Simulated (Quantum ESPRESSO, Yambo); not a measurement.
# A GW chain in Yambo: InP (P6_3mc), part 2 of 3

Aim: the G0W0 gap of InP (P6_3mc) on LDA, step by step.

Quantum ESPRESSO 7.5 and Yambo 5.3.0; LDA and many-body steps on it, plane waves. Known limits of the many-body steps: not at the basis limit; no spin-orbit coupling.

So far. Step 2 (Ground state): The gap is direct, at Γ. Step 3 (Bands along the symmetry lines): The gap is 0.417 eV, as in the run before at this level.

## (4) Empty states on the mesh, 6×6×4 mesh, 96 bands

Level of this step: DFT, LDA, plane waves, norm-conserving pseudopotentials (Quantum ESPRESSO).

The sums over transitions need many empty states on a uniform mesh; this step solves for them.

pw.in reads:

```
&control
  calculation = 'nscf'
  prefix = 'x'
  outdir = 'o'
  pseudo_dir = 'pseudo'
/
&system
  ibrav = 0
  nat = 4
  ntyp = 2
  ecutwfc = 80.0
  nbnd = 96
  force_symmorphic = .true.
/
&electrons
  conv_thr = 1e-9
  electron_maxstep = 80
  diago_full_acc = .true.
  diago_thr_init = 5e-6
/
ATOMIC_SPECIES
  In 114.82 In.upf
  P 30.974 P.upf
CELL_PARAMETERS angstrom
  4.1681106533 -0.0000000000 0.0000000000
  -2.0840553266 3.6096897115 0.0000000000
  0.0000000000 0.0000000000 6.8399900700
ATOMIC_POSITIONS crystal
  In 0.6666666667 0.3333333333 0.5001962500
  In 0.3333333333 0.6666666667 0.0001962500
  P 0.6666666667 0.3333333333 0.8748047500
  P 0.3333333333 0.6666666667 0.3748047500
K_POINTS automatic
  6 6 4 0 0 0
```

Started as:

```bash
$ OMP_NUM_THREADS=1 mpirun -n 4 pw.x -nk 4 -in pw.in > pw.out
```

The log of the run:

```text
[banner, memory and clock lines left out]
Program PWSCF v.7.5 starts

     Atomic positions and unit cell read from directory:
     o/x.save/

     Message from routine setup:
     using ibrav=0 with symmetry is DISCOURAGED, use correct ibrav instead

     G-vector sticks info

     bravais-lattice index     =            0
     lattice parameter (alat)  =       7.8766  a.u.
     unit-cell volume          =     694.4823 (a.u.)^3
     number of atoms/cell      =            4
     number of atomic types    =            2
     number of electrons       =        52.00
     number of Kohn-Sham states=           96
     kinetic-energy cutoff     =      80.0000  Ry
     charge density cutoff     =     320.0000  Ry
     Exchange-correlation= SLA  PW   NOGX NOGC
                           (   1   4   0   0   0   0   0)

     celldm(1)=   7.876588  celldm(2)=   0.000000  celldm(3)=   0.000000
     celldm(4)=   0.000000  celldm(5)=   0.000000  celldm(6)=   0.000000

     crystal axes: (cart. coord. in units of alat)
               a(1) = (   1.000000  -0.000000   0.000000 )
               a(2) = (  -0.500000   0.866025   0.000000 )
               a(3) = (   0.000000   0.000000   1.641029 )

     reciprocal axes: (cart. coord. in units 2 pi/alat)
               b(1) = (  1.000000  0.577350 -0.000000 )
               b(2) = (  0.000000  1.154701 -0.000000 )
               b(3) = ( -0.000000 -0.000000  0.609374 )
     Pseudo is Norm-conserving + core correction, Zval = 21.0
     Generated using ONCVPSP code by D. R. Hamann
     Using radial grid of 1894 points,  6 beta functions with:
     Pseudo is Norm-conserving + core correction, Zval =  5.0
     Generated using ONCVPSP code by D. R. Hamann
     Using radial grid of 1298 points,  6 beta functions with:
     In               21.00   114.82000     In( 1.00)
     P                 5.00    30.97400     P ( 1.00)

      6 Sym. Ops. (no inversion) found

   Cartesian axes

     site n.     atom                  positions (alat units)
         1        In     tau(   1) = (   0.5000000   0.2886751   0.8208365  )
         2        In     tau(   2) = (  -0.0000000   0.5773503   0.0003221  )
         3        P      tau(   3) = (   0.5000000   0.2886751   1.4355799  )
         4        P      tau(   4) = (  -0.0000000   0.5773503   0.6150654  )

     number of k points=    24
                       cart. coord. in units 2pi/alat
        k(    1) = (   0.0000000   0.0000000   0.0000000), wk =   0.0138889
        k(    2) = (   0.0000000   0.0000000   0.1523434), wk =   0.0277778
        k(    3) = (   0.0000000   0.0000000  -0.3046869), wk =   0.0138889
[...]
[... 12 further rows ...]
        k(   23) = (   0.0000000  -0.3849002   0.1523434), wk =   0.0833333
        k(   24) = (  -0.1666667  -0.4811252   0.1523434), wk =   0.1666667

     Dense  grid:    67105 G-vectors     FFT dimensions: (  45,  45,  75)

     The potential is recalculated from file :
     o/x.save/charge-density

     Starting wfcs are   34 randomized atomic wfcs +   62 random wfcs

     Band Structure Calculation

     End of band structure calculation

          k = 0.0000 0.0000 0.0000 (  8449 PWs)   bands (ev):

  -106.9257-106.9257 -65.5162 -65.5160 -65.5152 -65.5152 -65.5152 -65.5152
    -6.4915  -6.3795  -6.3723  -6.3723  -6.3511  -6.3511  -6.2509  -6.2509
    -6.2185  -6.2185  -3.6655  -1.9785   2.0219   6.7742   6.7742   7.6871
     7.7971   7.7971   8.2138   8.8004  11.6163  11.6163  11.9107  13.1338
[...]
k = 0.0000 0.0000 0.1523 (  8413 PWs)   bands (ev):

  -106.9257-106.9257 -65.5162 -65.5160 -65.5152 -65.5152 -65.5152 -65.5152
[...]
k = 0.0000 0.0000-0.3047 (  8364 PWs)   bands (ev):

  -106.9257-106.9257 -65.5161 -65.5161 -65.5152 -65.5152 -65.5152 -65.5152
[...]
40.7384  40.7384  40.9305  40.9305  41.3349  41.3349  43.0349  43.0349
    43.0349  43.0349  43.5673  43.5673  45.1159  45.1159  45.1159  45.1160

          k = 0.0000 0.1925 0.0000 (  8407 PWs)   bands (ev):

     [... further k-points ...]

     highest occupied, lowest unoccupied level (ev):     7.7971    8.2138

     XML data file, pseudopotentials, collected wavefunctions
```

Wall time 35 s (4 MPI ranks of Arm Neoverse V1, shared host); peak memory 0.53 GiB; 2.3 min of CPU time.

Numbers from this step:

```
gap                                                           : 0.4168 eV
k of the valence top                                          : 0, 0, 0
k of the conduction bottom                                    : 0, 0, 0
least direct gap                                              : 0.4168 eV
k points computed                                             : 24
lowest point of the top converged band, above the valence top : 37.32 eV
```

On this mesh the gap is 0.417 eV.

## (5) Conversion and set-up

This step: Yambo 5.3.0; conversion and set-up on LDA, plane waves, norm-conserving pseudopotentials.

The states are converted to the many-body program's format and the q mesh is built.

Started as:

```bash
$ (cd o/x.save; p2y > p2y.log; mv SAVE ../..); yambo > setup.log
```

The log of the run:

```text
 Yambo, version 5.3.0

 [02] CORE Variables Setup
 =========================

  [02.01] Unit cells
  ==================

  Cell kind             :  HCP
  Atoms in the cell     :  In  P
  number of In atoms    :  2
  number of P  atoms    :  2

  List of atomic masses
  Mass of In    :  114.8200
  Mass of P     :  30.97400

  List of atomic coordinates    : [cc]
  In1       :  3.938294  2.273775  6.465391  order 1
  In2       : -0.33084E-09   4.5475      0.25367E-02  order 2
  P1       :   3.93829   2.27377  11.30747  order 3
  P2       : -0.33084E-09   4.5475       4.8446      order 4

  Alat factors          :   7.87659   6.82132  12.92571 [a.u.]
  Direct lattice volume :  694.4823 [a.u.]
  Direct lattice vectors:  A[ 1 ]  A[ 2 ]  A[ 3 ]
   A[ 1 ]:  1.000000 -0.000000  0.000000  [iru]
   7.876588 -0.000000  0.000000  [cc]
   A[ 2 ]: -0.500000  1.000000  0.000000  [iru]
  -3.938294  6.821325  0.000000  [cc]
   A[ 3 ]:  0.000000  0.000000  1.000000  [iru]
    0.00000   0.00000  12.92571  [cc]

  Recip. lattice volume :  0.357173 [a.u.]
  Recip. lattice vectors:  B[ 1 ]  B[ 2 ]  B[ 3 ]
   B[ 1 ]:  1.000000  0.500000  0.000000  [iku]
   0.797704  0.460555 -0.000000  [cc]
   B[ 2 ]:  0.000000  1.000000  0.000000  [iku]
   0.000000  0.921109 -0.000000  [cc]
   B[ 3 ]:  0.000000  0.000000  1.000000  [iku]
  -0.000000 -0.000000  0.486100  [cc]

  [02.02] Symmetries
  ==================

  Inversion symmetry    : yes
  Spatial inversion     : no
  Inversion index       :   7
  K-space Time-reversal : yes
  Magnetic symmetries   : no
  Time-reversal derived K-space symmetries:   7  12
  Group table correct   : yes
  Symmetries units      :  [cc]

   [S  1]:   1.0000       0.0000       0.0000      0.95273E-16   1.0000       0.0000       0.0000       0.0000       1.0000
   [S  2]: -0.500000  0.866025  0.000000 -0.866025 -0.500000  0.000000  0.000000  0.000000  1.000000
   [S  3]: -0.500000 -0.866025  0.000000  0.866025 -0.500000  0.000000  0.000000  0.000000  1.000000
   [S  4]:  -1.0000       0.0000       0.0000      0.27703E-10   1.0000       0.0000       0.0000       0.0000       1.0000
   [S  5]:  0.500000  0.866025  0.000000  0.866025 -0.500000  0.000000  0.000000  0.000000  1.000000
   [S  6]:  0.500000 -0.866025  0.000000 -0.866025 -0.500000  0.000000  0.000000  0.000000  1.000000
   [S* 7]:  -1.0000      -0.0000      -0.0000     -0.95273E-16  -1.0000      -0.0000      -0.0000      -0.0000      -1.0000
   [S* 8]:  0.500000 -0.866025 -0.000000  0.866025  0.500000 -0.000000 -0.000000 -0.000000 -1.000000
   [S* 9]:  0.500000  0.866025 -0.000000 -0.866025  0.500000 -0.000000 -0.000000 -0.000000 -1.000000
   [S*10]:   1.0000      -0.0000      -0.0000     -0.27703E-10  -1.0000      -0.0000      -0.0000      -0.0000      -1.0000
   [S*11]: -0.500000 -0.866025 -0.000000 -0.866025  0.500000 -0.000000 -0.000000 -0.000000 -1.000000
[...]
K [14]         [rlu]:  0.166667  0.166667  0.250000
         WF components:   8373
  [... 9 further k-points ...]
  K [24]         [rlu]: -0.166667 -0.333333  0.250000
         WF components:   8393

  [02.05] Energies & Occupations
  ==============================

  [X] === General ===
  [X] Electronic Temperature                        :  0.000000  0.000000 [eV K]
  [X] Bosonic    Temperature                        :  0.000000  0.000000 [eV K]
  [X] Finite Temperature mode                       : no
  [X] El. density                                   :  0.50529E+24 [cm-3]
  [X] Fermi Level                                   :  7.797058 [eV]

  [X] === Gaps and Widths ===
  [X] Conduction Band Min                           :  0.416762 [eV]
  [X] Valence Band Max                              :  0.000000 [eV]
  [X] Filled Bands                                  :  26
  [X] Empty Bands                                   :   27   96
  [X] Direct Gap                                    :  0.416762 [eV]
  [X] Direct Gap localized at k                     :  1
  [X] Indirect Gap                                  :  0.416762 [eV]
  [X] Indirect Gap between kpts                     :  1  1
  [X] Last valence band width                       :  2.308203 [eV]
  [X] 1st conduction band width                     :  2.671166 [eV]

  E @ K [ 1]:  [eV]
  -114.7227 -114.7227  -73.3132  -73.3131  -73.3122  -73.3122  -73.3122  -73.3122
[...]
occ @ K [ 1]
[...]
E @ K [ 2]:  [eV]
[...]
occ @ K [ 2]
[...]
E @ K [ 3]:  [eV]
[...]
occ @ K [ 3]
[...]
E @ K [ 8]:  [eV]
[...]
occ @ K [ 8]
[...]
E @ K [ 9]:  [eV]
[...]
occ @ K [ 9]
[...]
E @ K [10]:  [eV]
[...]
occ @ K [10]
[...]
E @ K [11]:  [eV]
[...]
occ @ K [11]
[...]
E @ K [12]:  [eV]
[...]
occ @ K [12]
[...]
E @ K [13]:  [eV]
[...]
occ @ K [13]
[...]
E @ K [14]:  [eV]
[...]
occ @ K [14]
[...]
[... 9 further k-points ...]
  E @ K [24]:  [eV]
[...]
occ @ K [24]
[...]
0.000000  0.000000  0.000000  0.000000  0.000000  0.000000  0.000000  0.000000
   0.000000  0.000000  0.000000  0.000000  0.000000  0.000000  0.000000  0.000000

 [03] Transferred momenta grid and indexing
 ==========================================

 IBZ Q-points                                      :  24
 BZ  Q-points                                      :  144

 K/Q-points units:
 rlu = crystal or reduced units; cc = cartesian coordinates; iku = interal k-units

 Q [ 1]         [rlu]:  0.000000  0.000000  0.000000
 Q [ 2]         [rlu]:  0.000000  0.000000  0.250000
 Q [ 3]         [rlu]:  0.000000  0.000000 -0.500000
[...]
Q [ 8]         [rlu]:  0.36670E-16  0.33333      0.25000
 Q [ 9]         [rlu]:  0.36670E-16  0.33333     -0.50000
 Q [10]         [rlu]: -0.55006E-16 -0.50000       0.0000
     [... 12 further rows ...]
 Q [23]         [rlu]: -0.36670E-16 -0.33333      0.25000
 Q [24]         [rlu]: -0.166667 -0.333333  0.250000

  [03.01] X indexes
  =================

   [03.01.01] Sigma indexes
   ========================

 [06] Game Over & Game summary
```

(Part 2 of 3 ends here.)

[Paths, hosts, dates, memory and timing lines, banners, echoed tables and standing remarks are left out of the program output.]

[Logs are printed without paths, hosts, clocks, repeated set-up lines and the standing remarks that a program may print on its own settings, such as how far it seeks lower states.]

[Runs of the session that timed out or met a known fault of the program may be left out.]

[Hosts, paths, dates, database ids (printed as entryN), source tags and the programs' standing remarks are cut or masked in the printed files.]
